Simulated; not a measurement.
# CaO (Fm-3m): V_O, q = +1

Aim: the structure, spin and electronic states of V_O in CaO (Fm-3m) with charge +1. The model is a cell of 64 host atoms with 1 O taken out.

Calculated with an electronic-structure code; plane-wave PAW DFT, r2SCAN; relaxation and single points of a defect supercell at fixed charge in a uniform background.

**1. Starting point**

The cell holds 63 atoms: 32 Ca and 31 O. Cell: a = 9.591 Å, b = 9.591 Å, c = 9.591 Å, α = 90.0°, β = 90.0°, γ = 90.0°. It derives from CaO (space group Fm-3m). Nearest the centre at fractional (0.250, 0.500, 0.500): Ca28 at 2.40 Å, Ca56 at 2.40 Å, Ca25 at 2.40 Å, Ca12 at 2.40 Å, Ca19 at 2.40 Å, Ca27 at 2.40 Å, O30 at 3.39 Å, O61 at 3.39 Å. The cell carries charge +1.

Known beforehand: the electronic dielectric constant, 3.85, and the static one, 16.67, computed on the host (DFPT, PBEsol, on the r2SCAN cell), and a cell off the functional's own equilibrium shifts the ionic part.

The cell's shortest repeat is 9.6 Å.

The total moment is held at 1 μB.

**2. Geometry, r2SCAN**

Random displacements of about 0.05 Å break the site symmetry at the start, so that the relaxation can reach a distorted minimum if there is one. Forces are taken at one point at (¼, ¼, ¼). The cell holds 1 electron fewer than the neutral one, with a uniform background that keeps it neutral on the whole. The electron count is odd, so at least one spin is unpaired; this run locks the moment at 1 μB.

qp1_M1.relax/input.yaml reads:

```yaml
crystal:
  lattice:
    - [9.59076955, 0.0, 0.0]
    - [0.0, 9.59076955, 0.0]
    - [0.0, 0.0, 9.59076955]
  atoms:
    - { symbol: Ca, position: [0.0, 0.0, 0.0] }
    - { symbol: Ca, position: [0.0, 0.25, 0.25] }
    - { symbol: Ca, position: [0.25, 0.0, 0.25] }
    - { symbol: Ca, position: [0.25, 0.25, 0.0] }
    - { symbol: O, position: [0.0, 0.0, 0.25] }
    - { symbol: O, position: [0.0, 0.25, 0.0] }
    - { symbol: O, position: [0.25, 0.0, 0.0] }
    - { symbol: O, position: [0.25, 0.25, 0.25] }
    - { symbol: Ca, position: [0.0, 0.0, 0.5] }
    - { symbol: Ca, position: [0.0, 0.25, 0.75] }
    - { symbol: Ca, position: [0.25, 0.0, 0.75] }
    - { symbol: Ca, position: [0.25, 0.25, 0.5] }
    - { symbol: O, position: [0.0, 0.0, 0.75] }
    - { symbol: O, position: [0.0, 0.25, 0.5] }
    - { symbol: O, position: [0.25, 0.0, 0.5] }
    - { symbol: O, position: [0.25, 0.25, 0.75] }
    - { symbol: Ca, position: [0.0, 0.5, 0.0] }
    - { symbol: Ca, position: [0.0, 0.75, 0.25] }
    - { symbol: Ca, position: [0.25, 0.5, 0.25] }
    - { symbol: Ca, position: [0.25, 0.75, 0.0] }
    - { symbol: O, position: [0.0, 0.5, 0.25] }
    - { symbol: O, position: [0.0, 0.75, 0.0] }
    - { symbol: O, position: [0.25, 0.5, 0.0] }
    - { symbol: O, position: [0.25, 0.75, 0.25] }
    - { symbol: Ca, position: [0.0, 0.5, 0.5] }
    - { symbol: Ca, position: [0.0, 0.75, 0.75] }
    - { symbol: Ca, position: [0.25, 0.5, 0.75] }
    - { symbol: Ca, position: [0.25, 0.75, 0.5] }
    - { symbol: O, position: [0.0, 0.5, 0.75] }
    - { symbol: O, position: [0.0, 0.75, 0.5] }
    - { symbol: O, position: [0.25, 0.75, 0.75] }
    - { symbol: Ca, position: [0.5, 0.0, 0.0] }
    - { symbol: Ca, position: [0.5, 0.25, 0.25] }
    - { symbol: Ca, position: [0.75, 0.0, 0.25] }
    - { symbol: Ca, position: [0.75, 0.25, 0.0] }
    - { symbol: O, position: [0.5, 0.0, 0.25] }
    - { symbol: O, position: [0.5, 0.25, 0.0] }
    - { symbol: O, position: [0.75, 0.0, 0.0] }
    - { symbol: O, position: [0.75, 0.25, 0.25] }
    - { symbol: Ca, position: [0.5, 0.0, 0.5] }
    - { symbol: Ca, position: [0.5, 0.25, 0.75] }
    - { symbol: Ca, position: [0.75, 0.0, 0.75] }
    - { symbol: Ca, position: [0.75, 0.25, 0.5] }
    - { symbol: O, position: [0.5, 0.0, 0.75] }
    - { symbol: O, position: [0.5, 0.25, 0.5] }
    - { symbol: O, position: [0.75, 0.0, 0.5] }
    - { symbol: O, position: [0.75, 0.25, 0.75] }
    - { symbol: Ca, position: [0.5, 0.5, 0.0] }
    - { symbol: Ca, position: [0.5, 0.75, 0.25] }
    - { symbol: Ca, position: [0.75, 0.5, 0.25] }
    - { symbol: Ca, position: [0.75, 0.75, 0.0] }
    - { symbol: O, position: [0.5, 0.5, 0.25] }
    - { symbol: O, position: [0.5, 0.75, 0.0] }
    - { symbol: O, position: [0.75, 0.5, 0.0] }
    - { symbol: O, position: [0.75, 0.75, 0.25] }
    - { symbol: Ca, position: [0.5, 0.5, 0.5] }
    - { symbol: Ca, position: [0.5, 0.75, 0.75] }
    - { symbol: Ca, position: [0.75, 0.5, 0.75] }
    - { symbol: Ca, position: [0.75, 0.75, 0.5] }
    - { symbol: O, position: [0.5, 0.5, 0.75] }
    - { symbol: O, position: [0.5, 0.75, 0.5] }
    - { symbol: O, position: [0.75, 0.5, 0.5] }
    - { symbol: O, position: [0.75, 0.75, 0.75] }
  host:
    repeats: [2, 2, 2]
    atoms:
      - { symbol: Ca, position: [0.0, 0.0, 0.0] }
      - { symbol: Ca, position: [0.0, 0.5, 0.5] }
      # ... 6 more atoms of the perfect host
total_charge: 1
basis:
  ecutwfc: 500
  xc_grid: 2
hamiltonian:
  xc: r2scan
  pseudopotentials: { kind: paw, paw: { folder: soft_1 } }
kpoints:
  mp_grid: { grid: [1, 1, 1], shift: [0.25, 0.25, 0.25] }
magnetization:
  spin_polarized: true
  initial_magnetization: 1
  spin_locking: { lock_magnetization: hard }
scf:
  occupations: { method: fixed }
  max_iter: 100
output:
  forces: true
  charged_corrections:
    epsilon: 3.85
    static_epsilon: 16.67
    defect_position: [0.25, 0.5, 0.5]
relax:
  f_tol: 0.02
  max_steps: 80
  random_displacement: { amplitude: 0.05, seed: 3884 }
checkpoint:
  write: "../qp1_M1.relax.run"
  compress: false
  write_wavefunctions: true
  write_every: 100000
```

The run is started by

```
$ dft run input.yaml --threads 4 --pin off --max-ram 15073MiB --backend cpu --events-out ev --progress --plain --runs-dir out
```

Numbers of over 12 decimals in the logs are rounded to 6 here.

The program printed:

```text
[... repeated set-up lines and file paths are left out, and long positions are rounded to six places ...]
Warning: This run holds its total moment fixed (magnetization.spin_locking.lock_magnetization: hard) and mixes its density by anderson or broyden (scf.mixing.algorithm, typed or taken by auto). [...]
Engine: dft, aarch64-unknown-linux-gnu
Pseudopotentials: kind: paw
Pseudopotential: Ca, paw, valence charge 10, recommended cutoff 500 eV (meta_gga), soft_1/Ca.paw
Pseudopotential: O, paw, valence charge 6, recommended cutoff 500 eV (meta_gga), soft_1/O.paw
Functional definition: r2SCAN
  parameter k0 = 0.174
  parameter k1 = 0.065
  parameter a1 = 4.9479
  exchange = r2scan_x(k0 = k0, k1 = k1, a1 = a1)
  correlation = r2scan_c
Crystal: 63 atoms, lattice volume = 882.186 Å³
Basis set: ecut = 500 eV, 22335 PW (Γ), exchange–correlation on 144×144×144 points (8 copies of the dense FFT grid, shifted against one another)
Bands: 316, of which v1, the nominal top of the filled ones, is band 253 counted from 1 (252 counted from 0)
Symmetry: 1 space group operations
k-points: 1
Non-local potential: Ca, projectors of the file, l = 0: 3, l = 1: 2, l = 2: 2
Non-local potential: O, projectors of the file, l = 0: 2, l = 1: 2, l = 2: 1
PAW form: soft (Blöchl's): semilocal exchange-correlation on the pseudo side does not see the compensation charge
PAW frozen core: Ca, regenerated for the run's functional (the file was generated under x = pbe(κ = 0.804, μ = 0.219515), c = pbe(β = 0.066725))
PAW frozen core: O, regenerated for the run's functional (the file was generated under x = pbe(κ = 0.804, μ = 0.219515), c = pbe(β = 0.066725))
PAW one-centre angular grid: Ca, 302 points (default); XC on 160 Gauss nodes
PAW one-centre angular grid: O, 302 points (default); XC on 160 Gauss nodes
Initial density: superposition of atomic densities (chi_scale 0.1, normalization cell, long waves kept (reshape's long-wave potential 0.38 eV rms))
Starting moments: Σ|m| = 1 μB on 63 of 63 sites
Initial wavefunctions: pseudopotential atomic-orbital guess
Functional: x = r2scan, c = r2scan; τ floored in thin density (d = 2e-4 eV/Å³)
SCF iter   1: F=—  HF=-76052.635518 eV  |F-HF|=—  |Δ(HF+E_count)|=         —  Δρ=4.46e-2 (↑4.43e-2 ↓4.46e-2)  dr2=6.26e1  dr2_τ=3.60e-1  dr2_m=5.15e-2  M=1.000 μB ∫|m|=1.074 μB  β_m=1.20  ethr=3.10e-3  ⟨swp⟩=6.0  Hψ=1979  notcnv=0  defer=116
preconditioner: auto → Resta (q_TF=auto, 2.486 Å⁻¹)  ε∞=3.1  [insulator: Δε(μ)=0.490 eV  Ē_g=17.971 eV  n_scr=250 (ndim 8)  ℏωp=26.3 eV  f_vac=0.000  ε∞_Penn≈3.1]
spin=Collinear: Resta preconditioning applied to the charge; magnetization (m = ρ↑ − ρ↓) channel mixes plain (no charge-response kernel on spin).
SCF iter   2: F=—  HF=-76045.985660 eV  |F-HF|=—  |Δ(HF+E_count)|=    6.65e0  Δρ=1.90e-2 (↑1.90e-2 ↓1.89e-2)  dr2=1.33e1  dr2_τ=2.63e-1  dr2_m=3.31e-3  M=1.000 μB ∫|m|=1.111 μB  β_m=1.20  ethr=3.10e-3  ⟨swp⟩=3.5  Hψ=1195  notcnv=0  defer=115  κ⁻¹=1.0e0(r=1)
SCF iter   3: F=—  HF=-76045.476290 eV  |F-HF|=—  |Δ(HF+E_count)|=   5.09e-1  Δρ=1.22e-2 (↑1.22e-2 ↓1.22e-2)  dr2=5.86e0  dr2_τ=6.23e-2  dr2_m=1.89e-4  M=1.000 μB ∫|m|=1.069 μB  β_m=1.20  ethr=2.63e-3  ⟨swp⟩=3.5  Hψ=1004  notcnv=0  defer=114  κ⁻¹=3.6e-2(r=2)
SCF iter   4: F=—  HF=-76046.882246 eV  |F-HF|=—  |Δ(HF+E_count)|=    1.41e0  Δρ=4.69e-3 (↑4.69e-3 ↓4.69e-3)  dr2=6.64e-1  dr2_τ=1.11e-2  dr2_m=5.32e-4  M=1.000 μB ∫|m|=1.035 μB  β_m=1.20  ethr=1.16e-3  ⟨swp⟩=2.5  Hψ=1038  notcnv=0  defer=116  κ⁻¹=7.0e-3(r=3)
SCF iter   5: F=—  HF=-76047.085428 eV  |F-HF|=—  |Δ(HF+E_count)|=   2.03e-1  Δρ=2.89e-3 (↑2.89e-3 ↓2.89e-3)  dr2=1.62e-1  dr2_τ=4.46e-3  dr2_m=3.92e-5  M=1.000 μB ∫|m|=1.033 μB  β_m=1.20  ethr=1.32e-4  ⟨swp⟩=3.5  Hψ=1030  notcnv=0  defer=123  κ⁻¹=8.0e-4(r=4)
SCF iter   6: F=—  HF=-76047.137636 eV  |F-HF|=—  |Δ(HF+E_count)|=   5.22e-2  Δρ=5.28e-4 (↑5.28e-4 ↓5.15e-4)  dr2=5.84e-3  dr2_τ=1.76e-4  dr2_m=1.39e-4  M=1.000 μB ∫|m|=1.035 μB  β_m=1.20  ethr=3.20e-5  ⟨swp⟩=2.5  Hψ=916  notcnv=0  defer=122  κ⁻¹=1.2e-4(r=5)
SCF iter   7: F=—  HF=-76047.141717 eV  |F-HF|=—  |Δ(HF+E_count)|=   4.08e-3  Δρ=2.75e-4 (↑2.75e-4 ↓2.71e-4)  dr2=1.04e-3  dr2_τ=6.82e-5  dr2_m=7.31e-6  M=1.000 μB ∫|m|=1.033 μB  β_m=1.20  ethr=1.16e-6  ⟨swp⟩=2.0  Hψ=769  notcnv=0  defer=123  κ⁻¹=1.7e-5(r=6)
SCF iter   8: F=—  HF=-76047.142712 eV  |F-HF|=—  |Δ(HF+E_count)|=   9.95e-4  Δρ=1.74e-4 (↑1.73e-4 ↓1.74e-4)  dr2=3.73e-4  dr2_τ=2.67e-5  dr2_m=3.21e-6  M=1.000 μB ∫|m|=1.032 μB  β_m=1.20  ethr=2.07e-7  ⟨swp⟩=2.5  Hψ=993  notcnv=0  defer=123  κ⁻¹=4.1e-6(r=7)
SCF iter   9: F=—  HF=-76047.143346 eV  |F-HF|=—  |Δ(HF+E_count)|=   6.34e-4  Δρ=3.58e-5 (↑3.18e-5 ↓3.58e-5)  dr2=2.03e-5  dr2_τ=7.30e-7  dr2_m=2.71e-7  M=1.000 μB ∫|m|=1.032 μB  β_m=1.20  ethr=7.39e-8  ⟨swp⟩=2.0  Hψ=1027  notcnv=0  defer=123  κ⁻¹=3.5e-7(r=8)
SCF iter  10: F=—  HF=-76047.143343 eV  |F-HF|=—  |Δ(HF+E_count)|=   3.64e-6  Δρ=1.28e-5 (↑1.28e-5 ↓1.16e-5)  dr2=3.73e-6  dr2_τ=8.02e-8  dr2_m=4.31e-8  M=1.000 μB ∫|m|=1.032 μB  β_m=1.20  ethr=1.98e-9  ⟨swp⟩=3.5  Hψ=1620  notcnv=0  κ⁻¹=6.6e-7(r=8)
SCF iter  11: F=-76047.143345 eV  HF=-76047.143345 eV  |F-HF|=3.36e-7  |Δ(HF+E_count)|=   2.07e-6  Δρ=4.22e-6 (↑3.96e-6 ↓4.22e-6)  dr2=3.95e-7  dr2_τ=1.32e-8  dr2_m=3.83e-9  M=1.000 μB ∫|m|=1.032 μB  ethr=7.38e-10  ⟨swp⟩=3.0  Hψ=1490  notcnv=0
SCF 1 converged in 11 iterations: F = -76047.143345 eV  dr2 = 3.95e-7
  greatest PAW one-centre occupation: 0.995 electrons in one spin orbital (limit 2), on the Ca atom at site 27 (counted from 0), in its partial waves of l = 0
relax step   1: F+E_penalty+E_count = -76047.14334498 eV  Δ(F+E_penalty+E_count) = +0.000e0 eV  max|allowed force component| = 2.032e0 eV/Å  Δτ_max = 0.0000 Å  (11 SCF iters, dr2 threshold 1.00e-5 eV, accepted)
[... the SCF cycles and remarks between the steps are left out from here to the last step ...]
relax step   2: F+E_penalty+E_count = -76048.22729596 eV  Δ(F+E_penalty+E_count) = -1.084e0 eV  max|allowed force component| = 7.037e-1 eV/Å  Δτ_max = 0.1953 Å  (7 SCF iters, dr2 threshold 1.00e-4 eV, accepted)
relax step   3: F+E_penalty+E_count = -76048.47879135 eV  Δ(F+E_penalty+E_count) = -2.515e-1 eV  max|allowed force component| = 2.541e-2 eV/Å  Δτ_max = 0.0521 Å  (7 SCF iters, dr2 threshold 3.09e-5 eV, accepted)
relax step   4: F+E_penalty+E_count = -76048.47879324 eV  Δ(F+E_penalty+E_count) = -1.890e-6 eV  max|allowed force component| = 2.617e-2 eV/Å  Δτ_max = 0.0000 Å  (5 SCF iters, accepted)
SCF iter   1: F=—  HF=-76048.477148 eV  |F-HF|=—  |Δ(HF+E_count)|=         —  Δρ=1.02e-4 (↑1.02e-4 ↓1.02e-4)  dr2=3.24e-4  dr2_τ=1.06e-3  dr2_m=2.58e-7  M=1.000 μB ∫|m|=1.030 μB  β_m=1.20  ethr=8.19e-7  ⟨swp⟩=6.0  Hψ=1632  notcnv=0  defer=122
SCF iter   2: F=—  HF=-76048.477896 eV  |F-HF|=—  |Δ(HF+E_count)|=   7.47e-4  Δρ=6.61e-5 (↑6.56e-5 ↓6.61e-5)  dr2=1.45e-4  dr2_τ=2.62e-6  dr2_m=2.70e-8  M=1.000 μB ∫|m|=1.030 μB  β_m=1.20  ethr=6.41e-8  ⟨swp⟩=2.0  Hψ=1183  notcnv=0  defer=122  κ⁻¹=1.0e0(r=1)
SCF iter   3: F=—  HF=-76048.477875 eV  |F-HF|=—  |Δ(HF+E_count)|=   2.04e-5  Δρ=3.55e-5 (↑3.55e-5 ↓3.52e-5)  dr2=3.87e-5  dr2_τ=7.43e-7  dr2_m=1.37e-8  M=1.000 μB ∫|m|=1.030 μB  β_m=1.20  ethr=2.87e-8  ⟨swp⟩=2.0  Hψ=802  notcnv=0  defer=114  κ⁻¹=3.5e-2(r=2)
SCF iter   4: F=—  HF=-76048.479296 eV  |F-HF|=—  |Δ(HF+E_count)|=   1.42e-3  Δρ=1.38e-5 (↑1.38e-5 ↓1.37e-5)  dr2=5.04e-6  dr2_τ=1.16e-7  dr2_m=2.76e-9  M=1.000 μB ∫|m|=1.030 μB  β_m=1.20  ethr=7.65e-9  ⟨swp⟩=2.0  Hψ=947  notcnv=0  defer=114  κ⁻¹=1.3e-3(r=3)
SCF iter   5: F=—  HF=-76048.479297 eV  |F-HF|=—  |Δ(HF+E_count)|=   5.71e-7  Δρ=5.64e-6 (↑5.43e-6 ↓5.64e-6)  dr2=8.80e-7  dr2_τ=1.91e-8  dr2_m=3.15e-9  M=1.000 μB ∫|m|=1.030 μB  β_m=1.20  ethr=9.97e-10  ⟨swp⟩=2.0  Hψ=696  notcnv=0  defer=114  κ⁻¹=2.6e-4(r=4)
SCF iter   6: F=—  HF=-76048.479297 eV  |F-HF|=—  |Δ(HF+E_count)|=   7.74e-8  Δρ=2.07e-6 (↑1.98e-6 ↓2.07e-6)  dr2=7.53e-8  dr2_τ=3.13e-9  dr2_m=2.52e-9  M=1.000 μB ∫|m|=1.030 μB  β_m=1.20  ethr=1.98e-11  ⟨swp⟩=2.0  Hψ=1884  notcnv=0  κ⁻¹=6.9e-5(r=5)
SCF iter   7: F=-76048.479297 eV  HF=-76048.479297 eV  |F-HF|=1.44e-8  |Δ(HF+E_count)|=   1.02e-8  Δρ=1.34e-6 (↑1.34e-6 ↓1.33e-6)  dr2=2.32e-8  dr2_τ=1.24e-9  dr2_m=1.94e-10  M=1.000 μB ∫|m|=1.030 μB  ethr=1.49e-11  ⟨swp⟩=3.0  Hψ=1366  notcnv=0
SCF 5 converged in 7 iterations: F = -76048.479297 eV  dr2 = 2.32e-8
relax step   5: F+E_penalty+E_count = -76048.47929704 eV  Δ(F+E_penalty+E_count) = -5.038e-4 eV  max|allowed force component| = 1.198e-3 eV/Å  Δτ_max = 0.0026 Å  (7 SCF iters, accepted)
NSCF: frozen V_eff on 1 k-points
the band table was solved once a step of the walk had ended and its energy, with any forces and stress, was formed, with the checks that follow a solve (2794 applications of the Hamiltonian). They found nothing against the state; [...]
iter 1 solved again at ethr=4.61e-12 eV; its pass at ethr=3.10e-3 eV (dr2=2.33e-8 eV) is discarded
SCF iter   1: F=—  HF=-76048.479297 eV  |F-HF|=—  |Δ(HF+E_count)|=         —  Δρ=1.34e-6 (↑1.34e-6 ↓1.33e-6)  dr2=2.33e-8  dr2_τ=1.25e-9  dr2_m=1.91e-10  M=1.000 μB ∫|m|=1.030 μB  β_m=1.20  ethr=4.61e-12  ⟨swp⟩=1.0  Hψ=1758  notcnv=0
SCF iter   2: F=-76048.479297 eV  HF=-76048.479297 eV  |F-HF|=1.17e-8  |Δ(HF+E_count)|=   5.33e-9  Δρ=9.74e-7 (↑9.72e-7 ↓9.74e-7)  dr2=1.32e-8  dr2_τ=6.62e-10  dr2_m=6.74e-12  M=1.000 μB ∫|m|=1.030 μB  ethr=4.61e-12  ⟨swp⟩=3.0  Hψ=1159  notcnv=0
SCF 6 converged in 2 iterations: F = -76048.479297 eV  dr2 = 1.32e-8
NSCF: frozen V_eff on 1 k-points
the band table was solved once a step of the walk had ended and its energy, with any forces and stress, was formed, with the checks that follow a solve (1889 applications of the Hamiltonian). They found nothing against the state; [...]
SCF converged after 2 iterations
Stability not checked: this state was not tested for a lower state beside it, because the mixer in use, unlike msr1, does not test its closes by its own steps (another_mixer; see scf.mixing.algorithm and scf.lower_state_search)
Magnetization: 1.0000 μB (253.0000 up, 252.0000 down)
Absolute magnetization: 1.0323 μB (∫|ρ↑−ρ↓|, with the PAW one-centre terms)
Spin contamination: 0.0010 ħ² per cell (⟨S²⟩ above its minimum at these occupations)
Per-site moments (μB) at R_I (Å): [(-6.135811208499055e-6, 0.985555), (-0.00018119, 0.988564), (0.000282209, 0.980123), [... 60 left out ...]
Free energy (F): -76048.479297 eV
Harris-Foulkes:  -76048.479297 eV  (|F-HF|=1.17e-8)
Internal energy: -76048.479297 eV  (E = F + TS)
E sigma→0 (E₀):  -76048.479297 eV
Fermi energy:    9.165701 (↑ 9.165701, ↓ 7.173097) eV
--- Per-component energies (eV) ---
  E_band       = -3651.053608
  E_kinetic    = 13473.859659
  E_local      = -28781.650669  (includes V_loc(G=0)·N_el)
  E_nonlocal   = 4468.277675
  E_hartree    = 9630.001426
  E_xc         = -6325.228767
  E_vxc        = -9005.650624  (∫ρ·V_xc dr)
  E_paw        = -32979.886320  (= ΣΔE_a)
  E_vpaw       = -3618.941213  (= ΣTr[D̂ρ^β])
  E_aug_tail   = 0.008263  (compensation charges beyond the density's cutoff)
  E_vtau       = 553.040223  (kinetic-family band-sum trace: ∫τ·v_τ [+ j·A + Jᵃ·Aᵃ] dr)
  E_ewald      = -35525.809091
  E_core_change = -8.051472  (= ΣΔE_core)
  E_smearing   = -0.000000  (= −TS)
  E_closure    = 0.000000  (closes the sum)
  E_deformation_potential = 19.207429  (in the stress; not in F)
  Σ components = -76048.479297   (vs F -76048.479297, Δ=0.00e0)
--- Forces (eV/Å), atoms counted from 1 ---
  atom   1  Ca    -0.00017069    -0.00226824    -0.00132423
  atom   2  Ca    -0.00021467    -0.00216699    -0.00120044
  [... 9 atoms left out ...]
  atom  12  Ca    -0.00062248    -0.00190254    -0.00071564
  [... 6 atoms left out ...]
  atom  19  Ca    -0.00091132    -0.00103455    -0.00063669
  [... 4 atoms left out ...]
  atom  24  O     -0.00019580    -0.00238806    -0.00096797
  atom  25  Ca    -0.00001944    -0.00248025    -0.00204320
  [... 1 atom left out ...]
  atom  27  Ca     0.00082952    -0.00130446    -0.00213901
  atom  28  Ca     0.00023405    -0.00326534    -0.00076849
  atom  29  O      0.00017384    -0.00241752    -0.00110608
  atom  30  O     -0.00008907    -0.00226584    -0.00127916
  atom  31  O     -0.00000440    -0.00229581    -0.00123080
  [... 24 atoms left out ...]
  atom  56  Ca    -0.00075874    -0.00145559    -0.00070286
  [... 7 atoms left out ...]
  max |Σ_I F_I| component: 1.41e-1 eV/Å
--- Charged-cell corrections in eV (Makov–Payne, q = +1.000 e, ε = 16.670) ---
  F (periodic)     = -76048.479297  (uncorrected; the corrections below are reported, never added to it)
  E_corr1          = +0.127773  (monopole, q²α_M/2εL)
  F Makov-Payne    = -76048.351524  (F + E_corr1; no measured alignment; for a localised charge, not one spread in a band: unchecked)
  no potential alignment in this run, which stands beside a crystal: run the host's input off dft write-host-input, and read the two finished runs by dft place-levels (neither reads a slab, a wire or a sheet, whose cell leaves a vacuum)
--- Band table (eV) ---
  k-point 0 ↑: bands = ["-31.8055", "-31.7838", "-31.7837", "-31.7829", [... 308 left out ...] "15.5636", "15.5636", "15.5646", "15.6192"]
  k-point 0 ↓: bands = ["-31.7754", "-31.7544", "-31.7543", "-31.7533", [... 308 left out ...] "15.5689", "15.5703", "15.5703", "15.6209"]
--- Relaxed structure (5 steps of the walk, 5 accepted, 0 SCFs on fresh bases) ---
  F+E_penalty+E_count = -76048.47929704 eV   max|allowed force component| = 1.198e-3 eV/Å
  atoms:
    - { symbol: Ca, position: [-0.000836, 0.000400, 0.000208] }
    - { symbol: Ca, position: [-7.854291173198998e-5, 0.250290, 0.250096] }
    [... 9 atoms left out ...]
    - { symbol: Ca, position: [0.250023, 0.238774, 0.500204] }
    [... 6 atoms left out ...]
    - { symbol: Ca, position: [0.250030, 0.500410, 0.238544] }
    [... 4 atoms left out ...]
    - { symbol: O, position: [0.250050, 0.748746, 0.251941] }
    - { symbol: Ca, position: [-0.011645, 0.500430, 0.500221] }
    [... 1 atom left out ...]
    - { symbol: Ca, position: [0.250068, 0.500479, 0.761956] }
    - { symbol: Ca, position: [0.250082, 0.762169, 0.500270] }
    - { symbol: O, position: [0.001746, 0.500429, 0.748536] }
    - { symbol: O, position: [0.001757, 0.748748, 0.500227] }
    - { symbol: O, position: [0.250062, 0.748773, 0.748561] }
    [... 24 atoms left out ...]
    - { symbol: Ca, position: [0.511759, 0.500485, 0.500273] }
    [... 7 atoms left out ...]
```

Elapsed: 4 min, on 4 threads of Arm Neoverse V2, shared host; peak memory 3.9 GiB; 16 min of CPU time.

The steps of the relaxation:

| step | energy less that of the first step (eV) | largest force component (eV/Å) |
| --- | --- | --- |
| 1 | 0.0000 | 2.0321 |
| 2 | -1.0840 | 0.7037 |
| 3 | -1.3354 | 0.0254 |
| 4 | -1.3354 | 0.0262 |
| 5 | -1.3360 | 0.0012 |

The atoms that moved most (Å, from the sites as typed, ahead of the random displacement, the mean shift of all atoms taken out):

| atom | dx | dy | dz | length |
| --- | --- | --- | --- | --- |
| Ca28 | 0.000 | 0.113 | 0.000 | 0.113 |
| Ca27 | 0.000 | 0.000 | 0.112 | 0.112 |
| Ca56 | 0.112 | 0.001 | 0.000 | 0.112 |
| Ca25 | -0.112 | 0.000 | 0.000 | 0.112 |
| Ca19 | 0.000 | 0.000 | -0.112 | 0.112 |
| Ca12 | 0.000 | -0.112 | 0.000 | 0.112 |
| O16 | 0.000 | 0.017 | -0.016 | 0.023 |
| O45 | -0.016 | 0.017 | 0.000 | 0.023 |

The largest force component ends at 0.0012 eV/Å, within the tolerance of 0.02 eV/Å. The energy fell by 1.34 eV, counted from the randomly displaced start.

The atoms nearest to the centre after the run:

| atom | distance (Å) |
| --- | --- |
| Ca12 | 2.505 |
| Ca19 | 2.508 |
| Ca25 | 2.509 |
| Ca56 | 2.510 |
| Ca27 | 2.512 |
| Ca28 | 2.514 |
| O8 | 3.363 |
| O14 | 3.365 |
| O45 | 3.365 |
| O21 | 3.366 |
| O16 | 3.366 |
| O52 | 3.367 |
| O29 | 3.369 |
| O24 | 3.369 |
| O60 | 3.370 |
| O30 | 3.370 |

(Continued in part 2 of 2.)

[Logs are printed without paths, hosts, clocks, repeated set-up lines and the standing remarks that a program may print on its own settings, such as how far it seeks lower states.]

[Hosts, paths, dates, database ids (printed as entryN), source tags and the programs' standing remarks are cut or masked in the printed files.]

[A defect's name tells the site on which it was built; relaxed atoms can leave that site.]

[For some hosts the program warned that the k-mesh of the response run may be too coarse for force constants and the static dielectric constant; such warnings are not shown here.]
